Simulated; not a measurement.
# TiPt (Pm-3m): phonons and vibrational spectra, part 2 of 2

Task: relax TiPt (Pm-3m), then find its harmonic phonons.

DFT PBEsol, scalar-relativistic, plane waves, PAW; PAW set soft_1.

So far. Step 4 (Tight relaxation): The forces vanish by symmetry and the pressure is 0.000 GPa, within the tolerances set. The cell now holds 15.48 Å³/atom. Step 5 (Linear response at the zone centre): Before it was imposed, the acoustic sum rule was missed by 5.3e-5 eV/Å². Small misses are needed for a sound result but don't prove that mesh and cutoff are converged. The lowest optical mode is real, 149 cm⁻¹. The relaxed cell has a = 3.140 Å (conventional setting).

## (6) Phonons on a q mesh

Stability and thermal properties need the whole zone. Linear response on a 4×4×4 q mesh gives force constants as far as a supercell of that size would.

The input, input.yaml:

```yaml
crystal:
  lattice:
    - [3.1398317154, 0.0, 0.0]
    - [0.0, 3.1398317154, 0.0]
    - [0.0, 0.0, 3.1398317154]
  atoms:
    - { symbol: Ti, position: [0.5, 0.5, 0.5] }
    - { symbol: Pt, position: [0.0, 0.0, 0.0] }
kpoints:
  mp_grid: { grid: [16, 16, 16] }
hamiltonian:
  xc: pbesol
  pseudopotentials: { kind: paw, paw: { folder: soft_1 }, xc_functional: pbe }
scf:
  occupations: { method: methfessel_paxton, width: 0.2 }
output:
  eigenvalues: true
phonons:
  method: dfpt
  qmesh: [4, 4, 4]
  temperatures: { t_max: 1000, t_step: 50 }
  qpath:
    path:
      - [[0.0, 0.0, 0.0], [0.0, 0.5, 0.0], [0.5, 0.5, 0.0], [0.0, 0.0, 0.0], [0.5, 0.5, 0.5], [0.0, 0.5, 0.0]]
      - [[0.5, 0.5, 0.5], [0.5, 0.5, 0.0]]
    npoints: 10
```

Command:

```
$ dft run input.yaml --threads 4 --pin off --max-ram 10240MiB --backend cpu --events-out ev --progress --plain --runs-dir out
```

Numbers of over 12 decimals in the logs are rounded to 6 here.

Output:

```text
[...]
Crystal: 2 atoms, lattice volume = 30.954 Å³
Basis set: ecut = 420 eV, 619 PW (Γ), exchange–correlation on 48×48×48 points (8 copies of the dense FFT grid, shifted against one another)
Bands: 19, of which v1, the nominal top of the filled ones, is band 15 counted from 1 (14 counted from 0)
Symmetry: 48 space group operations
k-points: 165 of 4096
[...]
SCF iter   1: F=—  HF=-14866.650300 eV  |F-HF|=—  |Δ(HF+E_count)|=         —  Δρ=3.51e-1  dr2=6.68e1  ethr=3.10e-3  ⟨swp⟩=4.5  Hψ=25430  notcnv=0
[...]
SCF iter  11: F=-14860.856283 eV  HF=-14860.856283 eV  |F-HF|=5.46e-12  |Δ(HF+E_count)|=  1.46e-11  S|Δr|=    0.00e0  Δρ=5.88e-8  dr2=1.48e-12  ethr=1.00e-12  ⟨swp⟩=10.0  Hψ=16658  notcnv=0
SCF 1 converged in 11 iterations: F = -14860.856283 eV  dr2 = 1.48e-12
[...]
SCF iter   4: F=-14860.856283 eV  HF=-14860.856283 eV  |F-HF|=7.28e-12  |Δ(HF+E_count)|=  3.64e-12  S|Δr|=    0.00e0  Δρ=1.01e-7  dr2=5.34e-12  ethr=1.00e-12  ⟨swp⟩=1.1  Hψ=3842  notcnv=0
SCF 2 converged in 4 iterations: F = -14860.856283 eV  dr2 = 5.34e-12
phonons: the bands overlap, so this run is a metal and interpolates without the dipole-dipole term. If the crystal is really an insulator or semiconductor, its LO-TO splitting is missing
NSCF: frozen V_eff on 165 k-points
WARN: eigensolver did not converge in 7 slots of this pass, the one above among them; of largest residual over every band (k=45): 1 band(s) unlocked (lowest unlocked band 22, counted from 0; max residual 1.44e-4 eV among the unlocked bands, 1.44e-4 eV over every band); of lowest unlocked band (k=1): band 22
[...]
DFPT response loops at q = (0, 0, 0) (fractional): preconditioner auto → Kerker (q_TF=auto, 2.714 Å⁻¹) (partly filled bands, converged f_vac=0.000); β = 1.00, the filter's whole step (`scf.mixing.beta` (0.50) is not read by the response loops under this deck's `scf.mixing.preconditioner`; to damp them name `kerker` or `kerker_dos`, under which they read `scf.mixing.beta`, and type it under 1.00, their step now; both keys bind the ground state too); Broyden in place of MSR1
[...]
SCF converged after 11 iterations
[...]
Free energy (F): -14860.856283 eV
[...]
Internal energy: -14860.856786 eV  (E = F + TS)
E sigma→0 (E₀):  -14860.856408 eV
Entropy (-TS):   0.000503 eV (0.252 meV/atom)
Fermi energy:    19.307281 eV
[...]
--- Band table (eV; the first three rows and the last of 165) ---
  k-point 0: bands = [... 11 lower, 16.1701, 16.1701, 16.1701, 19.9600, 19.9600, 21.6631, 21.6631, 21.6631, ... 4 higher]
  k-point 1: bands = [... 11 lower, 16.1529, 16.1529, 16.1893, 19.8997, 19.9804, 21.5261, 21.5261, 21.6301, ... 4 higher]
  k-point 2: bands = [... 11 lower, 16.1045, 16.1045, 16.2453, 19.7257, 20.0330, 21.1813, 21.1813, 21.5350, ... 4 higher]
  k-point 164: bands = [... 11 lower, 17.1977, 17.1977, 17.1977, 17.8454, 17.8454, 21.6340, 21.6340, 23.4081, ... 4 higher]
--- Phonons (Γ-DFPT): 2 representative perturbations + reference (Σ response iterations 6) ---
  ASR residual: 6.612e-5 → 0.000e0 eV/Å²; symmetrization residual: 7.091e-6 eV/Å²
  ASR residual per site (eV/Å²): 2.05e-6 6.61e-5
  Γ frequencies (cm⁻¹): 0.00 0.00 0.00 148.93 148.93 148.93
--- Phonons (arbitrary-q DFPT): 10 irreducible q on the 4×4×4 mesh ---
  q = [0.0000, 0.0000, 0.0000] (star 1, of the zone-centre solve; hermiticity 4.52e-6, symmetrization 3.39e-12): -0.00 -0.00 0.00 148.93 148.93 148.93
  q = [0.0000, 0.0000, 0.2500] (star 6, 4 solved perturbations in 4032 linear systems a pass and spin channel, the states on 1296 of 4096 k-point pairs; hermiticity 1.93e-6, symmetrization 2.04e-12): 33.97 33.97 46.07 165.97 165.97 186.71
[...]
q = [0.0000, 0.2500, -0.5000] (star 12, 6 solved perturbations on 1296 of 4096 k-point pairs; hermiticity 1.31e-6, symmetrization 4.32e-14): -84.57 -76.58 -35.73 173.55 202.85 244.56
[...]
sum rule: each row above includes the acoustic sum rule's correction from the zone centre's row sums; it moved no ω² by more than (0.30 cm⁻¹)²
  mesh force constants: q→R imaginary residual 5.11e-18; ASR residual 6.612e-5 → 0.000e0 eV/Å²; symmetrization residual 3.553e-15 eV/Å²
  interpolated dispersion: 62 rows × 6 modes
  density of states and harmonic sums: on the 20×20×20 q-mesh, interpolated from the force constants of a 4×4×4 supercell (no non-analytic term)
  largest difference from the sums on the solved wave vectors: F 5.13e-3 eV, S 9.23e-6 and C_V 2.41e-6 eV/K
  zero-point energy: 0.036765 eV/cell   skipped modes (ω ≤ 0): 714, of them read as no rigid motion or as one in doubt: 711 (2.606e0 modes/cell left out, lowest -108.83 cm⁻¹)   left out of the sums: 4.34e-1 of the cell's modes: C_V's classical limit lies that fraction below 3 k_B per atom; for a crystal, a wire or a layer, F and S can be off by more, and a phonons.interpolated_qmesh denser along its periods is the remedy for the sampling
```

Run time: 9 min. Hardware: 4 threads of Arm Neoverse V2, shared host; peak memory 3.7 GiB.

This step gave:

* sum-rule residual before enforcement: 6.61e-5 eV/Å²
* lowest frequency on the path: -108.8 cm⁻¹
* highest frequency on the path or at a solved wavevector: 246.2 cm⁻¹
* lowest mode on the q mesh (acoustic modes at Γ apart): -108.8 cm⁻¹

Frequencies (cm⁻¹) solved at each irreducible wavevector; negative means imaginary. Frequencies by wavevector, by row:

```tsv
q in reciprocal lattice units	star	mode 1	mode 2	mode 3	mode 4	mode 5	mode 6
0 0 0	1	0	0	0	148.9	148.9	148.9
0 0 0.25	6	34	34	46.1	166	166	186.7
0 0 -0.5	3	40.6	40.6	42.7	179.7	179.7	244.6
0 0.25 0.25	12	-79.2	-65.6	-1.7	157.2	177.6	196.8
0 0.25 -0.5	12	-84.6	-76.6	-35.7	173.6	202.8	244.6
0 -0.5 -0.5	3	-108.8	-108.8	-76.2	160.1	233	233
0.25 0.25 0.25	8	-103	-58.7	-58.7	180.5	180.5	188.7
0.25 0.25 -0.5	12	-96	-83.5	-54.1	174.9	192.7	236.6
0.25 -0.5 -0.5	6	-81.2	-81.2	-65.2	173.1	231.8	231.8
-0.5 -0.5 -0.5	1	-45.4	-45.4	-45.4	221.4	221.4	221.4
```

Interpolated from a 4×4×4 q mesh. The phonon branches at the labelled points (cm⁻¹):

```tsv
point	branch 1	branch 2	branch 3	branch 4	branch 5	branch 6
Γ	0	0	0	149	149	149
halfway	34	34	46	166	166	187
X	41	41	43	180	180	245
halfway	-85	-77	-36	174	203	245
M	-109	-109	-76	160	233	233
halfway	-79	-66	-2	157	178	197
Γ	0	0	0	149	149	149
halfway	-103	-59	-59	180	180	189
R	-45	-45	-45	222	222	222
halfway	-96	-84	-54	175	193	237
X	41	41	43	180	180	245
jump to R	-45	-45	-45	222	222	222
halfway	-81	-81	-65	173	232	232
M	-109	-109	-76	160	233	233
```

The phonon branches as a text plot (rows in cm⁻¹):

```
    239 |      ***********                         *******   ****
    224 |     *      ** ***                 *******       ***
    209 |    *      *     ***              **    **
    194 |         **       ***          ****      ****     *
    180 |   * ******         **        **          *******  **
    165 |  ***      ********* **     ***                      ***
    150 |***                 ********
    135 |
    120 |
    106 |
     91 |
     76 |
     61 |
     47 |  *******             **  **                    *
     32 | *****  **           ** *                      *
     17 |**                     **                     *
      2 |                    *    *
    -13 |          *             * *
    -27 |                  ** *     ***               **
    -42 |         *             *    **      ****    * *  *
    -57 |         ****   **    *       *******  ***** *    **
    -72 |          *  ***    **             *     *  **     *****
    -87 |           *     ***          *   *       ***       *
   -101 |           *******             ***         *         ***
         Γ      X      M          Γ            R        X|R     M
```

Tetrahedra on a 20×20×20 mesh, mean over bins of 5 cm-1. Interpolated from a 4×4×4 q mesh. Phonon density of states against wavenumber; read off at these points:

```tsv
wavenumber (cm⁻¹)	phonon density of states (1/cm⁻¹/cell)
-108	0.00395
-98	0.0459
-88	0.0327
-78	0.0349
-68	0.0345
-58	0.0449
-48	0.0240
-42	0.0193
-32	0.0142
-22	0.0100
-12	0.00702
-2	0.00632
8	0.00635
18	0.0076
28	0.0116
38	0.00863
48	0.00599
58	0
68	0
72	0
82	0
92	0
102	0
112	0
122	0
132	0
142	0
152	0.00739
162	0.0599
168	0.0600
172	0.0561
182	0.0294
188	0.0270
198	0.0236
208	0.0228
218	0.0257
228	0.0343
232	0.0415
238	0.0229
248	0.00144
```

The partial phonon density of states has structure finer than the step of the table below, so its rows give means over 10 cm⁻¹, whole bins alone (the curve runs from -118 to 263 cm⁻¹). Peaks (cm⁻¹: height): Pt -96.9: 0.0361, -80.1: 0.0354, -58.5: 0.0389, 20.6: 0.0126; Ti 164.4: 0.0582, 224.3: 0.0337.

Phonopy on the run's constants, 19x19x19 mesh, Gaussian sigma 2.7 cm-1. Interpolated from a 4×4×4 q mesh. Partial phonon density of states against wavenumber; means over each step; values in 1/cm⁻¹/cell:

```tsv
wavenumber (cm⁻¹)	Pt	Ti
-110	0.00409	6.6e-4
-100	0.0292	0.00460
-90	0.0304	0.00408
-80	0.0322	0.00333
-70	0.0320	0.00244
-60	0.0369	0.00182
-50	0.0272	0.00115
-40	0.0189	8.5e-4
-30	0.0118	5.5e-4
-20	0.0102	4.2e-4
-10	0.00562	2.2e-4
0	0.00137	5.4e-5
10	0.00389	2.4e-4
20	0.0112	4.4e-4
30	0.0117	3.6e-4
40	0.00772	1.1e-4
50	0.00402	6.0e-5
60	2.2e-4	3.5e-6
70	0	0
80	0	0
90	0	0
100	0	0
110	0	0
120	0	0
130	0	0
140	7.8e-6	4.1e-5
150	6.8e-4	0.00557
160	0.00246	0.0395
170	0.00358	0.0521
180	0.00266	0.0344
190	0.00216	0.0253
200	0.00179	0.0192
210	0.00185	0.0219
220	0.00199	0.0257
230	0.00269	0.0319
240	0.00138	0.0198
250	1.2e-4	0.00299
```

Second derivatives of the energy by pair, one row for each kind of neighbour of each atom listed. Each entry sums the pair over the periodic images of the supercell that the q mesh stands for, and in a polar crystal it holds the long-range dipole part too. Force constants by pair, by row:

```tsv
atom	neighbour	distance (Å)	third of the trace (eV/Å²)	along the pair's line (eV/Å²)
Ti1	itself	0	6.181	–
Ti1	Pt	2.719	-0.2212	-2.253
Ti1	Ti	3.14	-0.3413	-1.099
Ti1	Ti	4.44	-0.0777	-0.0706
Ti1	Pt	5.207	-0.068	-0.149
Ti1	Ti	5.438	-0.1114	-0.3619
Ti1	Ti	6.28	0.3022	0.7577
Ti1	Pt	6.843	-0.0047	-0.0423
Ti1	Ti	7.021	0.028	0.0075
Pt2	itself	0	-0.7855	–
Pt2	Ti	2.719	-0.2212	-2.253
Pt2	Pt	3.14	0.5214	0.3805
Pt2	Pt	4.44	0.0732	0.199
Pt2	Ti	5.207	-0.068	-0.149
Pt2	Pt	5.438	-0.1026	-0.127
Pt2	Pt	6.28	0.2035	0.381
Pt2	Ti	6.843	-0.0047	-0.0423
Pt2	Pt	7.021	0.0023	0.0086
```

Symmetry leaves 10 wavevectors to solve. The lowest mode among them, the acoustic zeros apart, lies at q = (0, -0.5, -0.5) and is imaginary, 108.8i cm⁻¹, so the energy falls along it.

## (7) Another isotope

An isotope changes the mass and not the force constants, so no new electronic calculation is needed; the shifts show which modes move this element.

The same force constants with the mass of Ti changed from 47.867 to 49.945 u (phonopy, no LO-TO term). Both lists are sorted by frequency; levels can cross, so a row need not hold one and the same mode. Modes under 3 cm⁻¹ are left out. Isotope shifts, by row:

```tsv
q	rank	natural mass (cm⁻¹)	changed mass (cm⁻¹)
0 0 0	4	148.9	146.4
0 0 0	5	148.9	146.4
0 0 0	6	148.9	146.4
0 0 0.25	1	33.97	33.93
0 0 0.25	2	33.97	33.93
0 0 0.25	3	46.07	46.06
0 0 0.25	4	166	162.7
0 0 0.25	5	166	162.7
0 0 0.25	6	186.7	182.8
0 0 -0.5	1	40.58	40.58
0 0 -0.5	2	40.58	40.58
0 0 -0.5	3	42.71	42.71
0 0 -0.5	4	179.7	175.9
0 0 -0.5	5	179.7	175.9
0 0 -0.5	6	244.6	239.5
0 0.25 0.25	1	-79.15	-78.88
0 0.25 0.25	2	-65.61	-65.49
0 0.25 0.25	4	157.2	153.9
0 0.25 0.25	5	177.6	174.5
0 0.25 0.25	6	196.8	193.1
```

A mode of this element alone would shift by -2.10 %. The highest zone-centre frequency without the field goes from 148.9 to 146.4 cm⁻¹ (-1.7 %). The product of the frequency ratios over all optical modes at Γ is 0.950; the product rule, (m/m′)^(3k/2) (M′/M)^(3/2) with k = 1 such atoms and M the mass of the cell, gives 0.950.

## (8) Outcome

```json
{
 "space group after relaxation (within 0.01 Å)": "Pm-3m",
 "volume per atom": "15.5 Å³",
 "electronic character": "no gap on this mesh",
 "highest optical mode at the zone centre (no LO-TO term)": "149 cm⁻¹",
 "lowest optical zone-centre mode": "149 cm⁻¹",
 "lowest mode on the q mesh (acoustic modes at Γ apart)": "-109 cm⁻¹",
 "highest frequency on the path or at a solved wavevector": "246 cm⁻¹",
 "imaginary modes on the 4×4×4 q mesh": "yes"
}
```

In words: Modes are clearly imaginary (beyond 10i cm⁻¹) at 7 of the 10 irreducible wavevectors, most at q = (0, -0.5, -0.5) (108.8i cm⁻¹), so this structure is not a minimum of the energy. The optical modes at Γ form one degenerate level at 149 cm⁻¹. The highest mode in this list at Γ, 148.9 cm⁻¹, is mostly motion of Ti (80 % of the kinetic energy). With no gap, or one that is small against the smearing, the frequencies hang on the k mesh and the smearing, most of all near Kohn anomalies. Spin-orbit coupling is left out, which can matter for the heavy elements here. The PAW files were made for PBE and serve the other functionals too. A phonon run warned that its eigensolver left some bands unconverged in a pass. These are harmonic frequencies at zero temperature: anharmonic shifts, linewidths and thermal expansion are left out.

[Logs are printed without paths, hosts, clocks, repeated set-up lines and the standing remarks that a program may print on its own settings, such as how far it seeks lower states.]

[Hosts, paths, dates, database ids (printed as entryN), source tags and the programs' standing remarks are cut or masked in the printed files.]
